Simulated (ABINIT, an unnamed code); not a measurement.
# Internal strain and the piezoelectric constant e₁₄ of zinc-blende MgS

Magnesium sulphide is most stable in the rock-salt structure, which has no piezoelectric effect. Its zinc-blende form, grown as thin epitaxial layers, has one: a shear polarises the crystal, and in a heterostructure the resulting field shifts levels and separates electrons from holes. A designer therefore needs e₁₄, and with it d₁₄ and the coupling to shear waves. The first attempt below contains an error, which is found and corrected before the final values are formed.

## From a shear to a polarisation

An engineering shear $\varepsilon_4$ lengthens two of the four bonds around each atom and shortens the other two. One sublattice can respond by moving against the other, along the cube axis normal to the plane of shear, by

$$u=\zeta\,\frac{a\,\varepsilon_4}{4}.$$

To first order the bond-length changes are then proportional to $\pm(1-\zeta)\varepsilon_4$, so $\zeta=1$ keeps all bonds equal.

For small strains, harmonic forces and zero macroscopic field, the energy of a primitive cell of volume $\Omega$ is

$$E=\tfrac12\Omega C_{44}^0\varepsilon_4^2-\Lambda u\varepsilon_4+\tfrac12\Phi u^2,\qquad \Phi=\mu\omega_T^2,$$

where $\Lambda$ couples shift to shear and $\mu$ is the reduced mass of the Mg–S pair. Minimising over $u$ gives $\Lambda/\Phi=\zeta a/4$ and

$$C_{44}=C_{44}^0-\frac{\Phi}{\Omega}\left(\frac{\zeta a}{4}\right)^2,\qquad
\zeta=\frac4a\sqrt{\frac{(C_{44}^0-C_{44})\,\Omega}{\Phi}}.$$

The shift carries the Born charge. With $\Omega=a^3/4$,

$$e_{14}=e_{14}^0+s\,\frac{|Z^*|e\,\zeta}{a^2},\qquad
\varepsilon_s-\varepsilon_\infty=\frac{Z^{*2}e^2}{\varepsilon_0\Phi\Omega}.$$

The second relation supplies $|Z^*|$. The sign $s$ depends on the choice of axes; only the relative sign of the two parts of $e_{14}$ is physical.

## Data

The starting structure was taken from the Materials Project. The crystal properties below are computed values.

| quantity | symbol | value | unit | origin |
| --- | --- | --- | --- | --- |
| cubic lattice constant | $a$ | 5.596 | Å | computed [1] |
| elastic constant C₁₁ | $C_{11}$ | 74.59 | GPa | computed [1] |
| elastic constant C₁₂ | $C_{12}$ | 54.77 | GPa | computed [1] |
| C₄₄ with relaxed ions, at zero field | $C_{44}$ | 28.81 | GPa | computed [1] |
| C₄₄ with clamped ions | $C_{44}^0$ | 55.94 | GPa | computed [1] |
| transverse optical frequency | $\tilde\nu_T$ | 343.3 | cm⁻¹ | computed [1] |
| electronic dielectric constant | $\varepsilon_\infty$ | 4.213 | – | computed [1] |
| static dielectric constant at fixed strain | $\varepsilon_s$ | 6.636 | – | computed [1] |
| clamped-ion piezoelectric constant, in the axes of the run | $e_{14}^0$ | −0.4262 | C/m² | computed [1] |
| mass of Mg | $M_1$ | 24.305 | u | tabulated atomic mass (natural abundance) |
| mass of S | $M_2$ | 32.060 | u | tabulated atomic mass (natural abundance) |
| sign of the ionic part in these axes (set by which sublattice sits at a/4 (1,1,1) and by the sign of its Born charge) | $s$ | 1 | – | computed [1] |

[1] Computed: ABINIT 10.8.3, DFT LDA, scalar-relativistic, plane waves, PseudoDojo norm-conserving pseudopotentials.

Constants: $u$ = 1.6605×10⁻²⁷ kg; $c$ = 2.9979×10⁸ m/s; $e$ = 1.6022×10⁻¹⁹ C; $\varepsilon_0$ = 8.8542×10⁻¹² F/m.

The runs behind the computed values (settings):

| task | program | k mesh | cutoff | occupations | volume an atom (Å³) |
| --- | --- | --- | --- | --- | --- |
| zone-centre analysis | ABINIT | 8×8×8 | 47 Ha | fixed | 21.910 |

## First attempt

The primitive cell has the volume

$$\Omega=\frac{5.596^3}{4}=43.81\ \text{Å}^3.$$

With the wavenumber converted by $\omega_T=2\pi c\cdot100\,\tilde\nu_T$, the force constant is

$$\Phi=\frac{24.305\times32.060}{24.305+32.060}\times1.6605\times10^{-27}\times\left(2\pi\times2.9979\times10^{8}\times100\times343.3\right)^2=95.99\ \text{N/m}.$$

The Born charge follows, with $1\ \text{Å}^3=10^{-30}\ \text{m}^3$:

$$|Z^*|=\frac{\sqrt{(6.636-4.213)\times8.8542\times10^{-12}\times95.99\times43.81\times10^{-30}}}{1.6022\times10^{-19}}=1.87.$$

For the internal strain, the shear is defined on the cube of edge $a$, so the volume of that cube, $4\Omega$, is entered:

$$\zeta=\frac{4}{5.596\times10^{-10}}\sqrt{\frac{(55.94-28.81)\times10^{9}\times4\times43.81\times10^{-30}}{95.99}}=1.59.$$

The piezoelectric constant becomes

$$e_{14}=-0.4262+\frac{1.87\times1.6022\times10^{-19}\times1.59}{(5.596\times10^{-10})^2}=1.10\ \text{C/m}^2.$$

## The check and the fault

A value of $\zeta=1.59$ makes $1-\zeta$ negative. The sublattice would have moved past the point of equal bonds, so that the bonds stretched by the shear end up compressed. Bond stretching drives the shift towards $\zeta=1$ and opposes any movement beyond it, so even rigid bonds would not allow this value.

The fault is the volume. $\Phi$ is the force constant of one Mg–S pair, and one pair occupies the primitive cell. The cube holds four pairs; using its volume would require $4\Phi$ as well. The elastic energy of four cells was assigned to one spring, which doubled $\zeta$.

## Corrected values

With the primitive cell,

$$\zeta=\frac{4}{5.596\times10^{-10}}\sqrt{\frac{(55.94-28.81)\times10^{9}\times43.81\times10^{-30}}{95.99}}=0.795.$$

The shift thus removes about four fifths of the bond-length changes. Then

$$e_{14}=-0.4262+\frac{1.87\times1.6022\times10^{-19}\times0.795}{(5.596\times10^{-10})^2}=0.334\ \text{C/m}^2.$$

The ionic part, about 0.76 C/m², outweighs the opposing clamped-ion part and sets the sign.

Keating's model, which keeps only the stretching and bending of nearest-neighbour bonds, estimates the internal strain from two other elastic constants:

$$\zeta_K=\frac{2C_{12}}{C_{11}+C_{12}}=\frac{2\times54.77}{74.59+54.77}=0.847,$$

$$e_{14}^K=-0.4262+\frac{1.87\times1.6022\times10^{-19}\times0.847}{(5.596\times10^{-10})^2}=0.384\ \text{C/m}^2.$$

The remaining quantities use the value from the shear constants. Since 1 C/m² divided by 1 GPa is 10³ pm/V,

$$d_{14}=\frac{e_{14}}{C_{44}}=\frac{0.334}{28.81}\times10^3=11.6\ \text{pm/V}.$$

For a shear wave along [110] polarised along [001],

$$K^2=\frac{e_{14}^2}{\varepsilon_0\varepsilon_sC_{44}}=\frac{0.334^2}{8.8542\times10^{-12}\times6.636\times28.81\times10^9}=0.066=6.6\,\%.$$

This is the fraction by which the wave's own electric field stiffens $C_{44}$; the wave speed rises by about half as much.

## Against the full response calculation

| quantity | estimate | reference | unit | estimate less reference |
| --- | --- | --- | --- | --- |
| e₁₄ with ζ from the shear constants, against the relaxed-ion tensor of the full response calculation | 0.334 | 0.337 (a) | C/m² | −0.0030 |
| e₁₄ with Keating's ζ, against the same | 0.384 | 0.337 (a) | C/m² | +0.0470 |
| Keating's ζ, against the value from the shear constants | 0.847 | 0.795 (a) | – | +0.052 (+6.5 %) |

(a) Full calculation, as in [1].

The value of $e_{14}$ from the shear constants agrees with the relaxed-ion tensor within the rounding of the hand calculation. Both contain the same internal-strain response, so the agreement confirms the formula and its prefactors, not the accuracy of LDA for real MgS.

Keating's estimate is the more independent test of $\zeta$. It lies 6.5 % above the value derived here from the computed shear constants, and the cancellation between the two parts of $e_{14}$ enlarges this to about 14 % in the piezoelectric constant. A likely cause is the model's neglect of long-range Coulomb forces, which matter in so ionic a crystal; this is argued from the form of the model, not shown by a separate calculation.

The linear constant also has a limited range. At the strains of a few per cent met in quantum dots, second-order piezoelectric terms matter.

## Sensitivity to the optical force constant

The result is sensitive to the optical force constant, and so to the true transverse optical frequency of the crystal, although the frequency entered by hand cancels from the arithmetic. Inserting the expressions for $|Z^*|$ and $\zeta$ into the ionic part gives

$$\frac{|Z^*|e\,\zeta}{a^2}=\sqrt{\varepsilon_0(\varepsilon_s-\varepsilon_\infty)(C_{44}^0-C_{44})}.$$

Both differences under the root are themselves proportional to $1/\Phi$ when $Z^*$, $\Lambda$ and $\Omega$ are held fixed. The ionic part therefore varies as $1/\omega_T^2$.

A frequency 1 % higher lowers the ionic part by 2 %, or about 0.015 C/m², and $e_{14}$ by nearly 5 %. Because $C_{44}$ stiffens at the same time, $d_{14}$ falls by about 6 % and $K^2$ by about 10 %. An LDA frequency error of 3 %, a reasonable allowance, thus means a doubt of roughly 14 % in $e_{14}$. LDA frequencies are mostly too high, so this error taken alone would make the computed $e_{14}$ too small.

Measured cost of this study's runs, whether or not they are used above (LDA, MgS, 2 atoms), on shared hosts:

| program | run | k-mesh | cutoff | hardware | wall time |
| --- | --- | --- | --- | --- | --- |
| unnamed code | elastic constants | 8×8×8 | 1278.9 eV | 4 threads of Arm Neoverse V2 | 44 s |

Each time is that of one step. Some steps read the files of earlier runs, which need not all be listed here.
